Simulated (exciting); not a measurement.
## B K-edge absorption of BN, all-electron BSE

Aim: the B K absorption edge of BN with the electron–hole interaction treated explicitly, and what each term of the kernel does.

Calculated with exciting sodium; X-ray absorption, core-level Bethe-Salpeter equation, exchange and statically screened direct term, Tamm-Dancoff, all-electron LAPW+lo PBE.

The database entry behind the starting cell has ideal inner coordinates that were not refined, so it need not match the best structure at ambient conditions.

### 1. The starting structure

The structure is hexagonal, space group P6_3mc (No. 186). The conventional cell has a = 2.536 Å, b = 2.536 Å, c = 4.199 Å, α = 90.00°, β = 90.00°, γ = 120.00°. Nearest to N lie 4 B at 1.56 to 1.57 Å. B has 4 N at 1.56 to 1.57 Å nearest. Farther neighbours and most contacts between anions are not listed.

As a file:

```cif
data_structure
_symmetry_space_group_name_H-M 'P 1'
_symmetry_Int_Tables_number 1
_cell_length_a 2.5360
_cell_length_b 2.5360
_cell_length_c 4.1990
_cell_angle_alpha 90.000
_cell_angle_beta 90.000
_cell_angle_gamma 120.000
_cell_volume 23.39
loop_
_atom_site_label
_atom_site_type_symbol
_atom_site_fract_x
_atom_site_fract_y
_atom_site_fract_z
_atom_site_occupancy
N1 N 0.33333 0.66667 0.87500 1
N2 N 0.66667 0.33333 0.37500 1
B3 B 0.33333 0.66667 0.50000 1
B4 B 0.66667 0.33333 0.00000 1
```

Differences between curves are given as r.m.s. difference over r.m.s. height.

### 2. The self-consistent potential

The species files are the program's own, with muffin-tin radii set in the input.

input.xml

```
<input>
  <title>BN</title>
  <structure speciespath="." autormt="false" epslat="1.0e-5">
    <crystal>
      <basevect>4.7923454512 0.0000000000 0.0000000000</basevect>
      <basevect>-2.3961727256 4.1502929044 0.0000000000</basevect>
      <basevect>0.0000000000 0.0000000000 7.9349599958</basevect>
    </crystal>
    <species speciesfile="N.xml" rmt="1.426">
      <atom coord="0.3333333333 0.6666666667 0.8750000000"/>
      <atom coord="0.6666666667 0.3333333333 0.3750000000"/>
    </species>
    <species speciesfile="B.xml" rmt="1.426">
      <atom coord="0.3333333333 0.6666666667 0.5000000000"/>
      <atom coord="0.6666666667 0.3333333333 0.0000000000"/>
    </species>
  </structure>
  <groundstate do="fromscratch" xctype="GGA_PBE" ngridk="7 7 4" rgkmax="7" gmaxvr="15" nempty="8" swidth="0.001" maxscl="100" epsengy="1e-5"/>
</input>
```

Command:

```console
$ OMP_NUM_THREADS=1 mpirun -n 2 exciting
```

The log of the run:

```text
EXCITING SODIUM started
********************************************************************************
* Ground-state run starting from atomic densities                              *
********************************************************************************
+ Starting initialization                                                      +
 Lattice vectors (cartesian) :
      4.7923454512      0.0000000000      0.0000000000
     -2.3961727256      4.1502929044      0.0000000000
      0.0000000000      0.0000000000      7.9349599958
 Reciprocal lattice vectors (cartesian) :
      1.3110877275      0.7569568524     -0.0000000000
      0.0000000000      1.5139137049      0.0000000000
      0.0000000000     -0.0000000000      0.7918357888
 Unit cell volume                           :     157.8234764775
 Brillouin zone volume                      :       1.5716940152
 Species :    1 (N)
     parameters loaded from                 :    N.xml
     name                                   :    nitrogen
     nuclear charge                         :      -7.00000000
     electronic charge                      :       7.00000000
     atomic mass                            :   25532.72506000
     muffin-tin radius                      :       1.42600000
     # of radial points in muffin-tin       :     250
     atomic positions (lattice) :
       1 :   0.00000000  0.00000000  0.00000000
       2 :   0.33333333  0.66666667  0.50000000
 Species :    2 (B)
     parameters loaded from                 :    B.xml
     name                                   :    boron
     nuclear charge                         :      -5.00000000
     electronic charge                      :       5.00000000
     atomic mass                            :   19707.24741000
     muffin-tin radius                      :       1.42600000
     # of radial points in muffin-tin       :     250
     atomic positions (lattice) :
       1 :   0.00000000  0.00000000  0.62500000
       2 :   0.33333333  0.66666667  0.12500000
 Total number of atoms per unit cell        :       4
 Spin treatment                             :    spin-unpolarised
 Number of Bravais lattice symmetries       :      24
 Number of crystal symmetries               :      12
 k-point grid                               :       7    7    4
 Total number of k-points                   :      32
 k-point set is reduced with crystal symmetries
 R^MT_min * |G+k|_max (rgkmax)              :       7.00000000
 Species with R^MT_min                      :       1 (N)
 Maximum |G+k| for APW functions            :       4.90883590
 Maximum |G| for potential and density      :      15.00000000
 G-vector grid sizes                        :      24    24    40
 Total number of G-vectors                  :    9085
 Maximum angular momentum used for
     APW functions                          :       8
     computing H and O matrix elements      :       8
     potential and density                  :       8
     inner part of muffin-tin               :       2
 Total nuclear charge                       :     -24.00000000
 Total electronic charge                    :      24.00000000
 Total core charge                          :       8.00000000
 Total valence charge                       :      16.00000000
 Number of empty states                     :       8
 Total number of valence states             :      17
 Maximum Hamiltonian size                   :     340
 Maximum number of plane-waves              :     324
 Total number of local-orbitals             :      16
 Exchange-correlation type                  :      20
     Perdew-Burke-Ernzerhof, Phys. Rev. Lett. 77, 3865 (1996)
     Generalised gradient approximation (GGA)
 Smearing scheme                            :    Gaussian
 Smearing width                             :       0.00100000
 Using multisecant Broyden potential mixing
+ Ending initialization                                                        +
********************************************************************************
* Groundstate module started                                                   *
********************************************************************************
 Output level for this task is set to normal
+ Self-consistent loop started                                                 +
 Density and potential initialised from atomic data
+ SCF iteration number :    1                                                  +
 Total energy                               :      -162.70210538
 _______________________________________________________________
 Fermi energy                               :         0.41844210
 Kinetic energy                             :       157.57408387
 Coulomb energy                             :      -297.90300922
 Exchange energy                            :       -21.51831534
 Correlation energy                         :        -0.85486468
 DOS at Fermi energy (states/Ha/cell)       :         0.00000000
 Electron charges :
     core                                   :         8.00000000
     core leakage                           :         0.00181532
     valence                                :        16.00000000
     interstitial                           :         5.86111307
     charge in muffin-tin spheres :
                  atom     1     N          :         5.92544098
                  atom     2     N          :         5.92544098
                  atom     3     B          :         3.14400248
                  atom     4     B          :         3.14400248
     total charge in muffin-tins            :        18.13888693
     total charge                           :        24.00000000
 Estimated fundamental gap                  :         0.27498756
        valence-band maximum at    1      0.0000  0.0000  0.0000
     conduction-band minimum at    8      0.2857  0.2857  0.0000
[... further iterations ...]
| Convergence targets achieved. Performing final SCF iteration                 +
 Total energy                               :      -159.39092668
 _______________________________________________________________
 Fermi energy                               :         0.46173398
 Kinetic energy                             :       158.93008710
 Coulomb energy                             :      -296.22661138
 Exchange energy                            :       -21.22525799
 Correlation energy                         :        -0.86914442
 DOS at Fermi energy (states/Ha/cell)       :         0.00000000
 Electron charges :
     core                                   :         8.00000000
     core leakage                           :         0.00183046
     valence                                :        16.00000000
     interstitial                           :         6.27733096
     charge in muffin-tin spheres :
                  atom     1     N          :         5.60749842
                  atom     2     N          :         5.60749842
                  atom     3     B          :         3.25383610
                  atom     4     B          :         3.25383610
     total charge in muffin-tins            :        17.72266904
     total charge                           :        24.00000000
 Estimated fundamental gap                  :         0.20626892
        valence-band maximum at    1      0.0000  0.0000  0.0000
     conduction-band minimum at    8      0.2857  0.2857  0.0000
+ Self-consistent loop stopped                                                 +
 STATE.OUT is written
********************************************************************************
* Groundstate module stopped                                                   *
********************************************************************************
 Total time spent (seconds)                 :        32.77
| EXCITING SODIUM stopped                                                      =
```

Elapsed: 34 s, on 2 MPI ranks of Arm Neoverse V1, shared host.

The mesh shows a gap of 5.61 eV. Core levels (Dirac, from the valence top):

| atom | level | energy (eV) |
| --- | --- | --- |
| N | 1s1/2 | -375.3 |
| B | 1s1/2 | -172.7 |

### 3. A richer basis for the empty states

Each species file gets more local orbitals, built from u and its energy derivative at 0.15 Ha and u at 0.9 Ha.

input.xml is that of step 2.

SPECIES.xml, added lines

```
<lo l="L">  <!-- L = 0, 1, 2 -->
  <wf matchingOrder="0" trialEnergy="0.1500" searchE="false"/>
  <wf matchingOrder="1" trialEnergy="0.1500" searchE="false"/>
  <wf matchingOrder="0" trialEnergy="0.9000" searchE="false"/>
</lo>
```

Command:

```console
$ OMP_NUM_THREADS=1 mpirun -n 2 exciting
```

The log of the run:

```text
EXCITING SODIUM started
********************************************************************************
* Ground-state run starting from atomic densities                              *
********************************************************************************
+ Starting initialization                                                      +
[... lattice and species ...]
 Spin treatment                             :    spin-unpolarised
 Number of Bravais lattice symmetries       :      24
[...]
valence-band maximum at    1      0.0000  0.0000  0.0000
     conduction-band minimum at    8      0.2857  0.2857  0.0000
+ Self-consistent loop stopped                                                 +
 STATE.OUT is written
********************************************************************************
* Groundstate module stopped                                                   *
********************************************************************************
 Total time spent (seconds)                 :        36.66
| EXCITING SODIUM stopped                                                      =
[key lines of the parts left out:]
Total energy                               :      -159.39126498
Fermi energy                               :         0.46205423
```

Wall time 38 s (2 MPI ranks).

Against the first ground state the total energy moves by -2 meV an atom and the gap by 0.00 eV.

(Continued in part 2 of 3.)

[Banner, clock and machine lines of the logs are left out without a mark of their own.]

[Logs are printed without paths, hosts, clocks, repeated set-up lines and the standing remarks that a program may print on its own settings, such as how far it seeks lower states.]

[Hosts, paths, dates, database ids (printed as entryN), source tags and the programs' standing remarks are cut or masked in the printed files.]
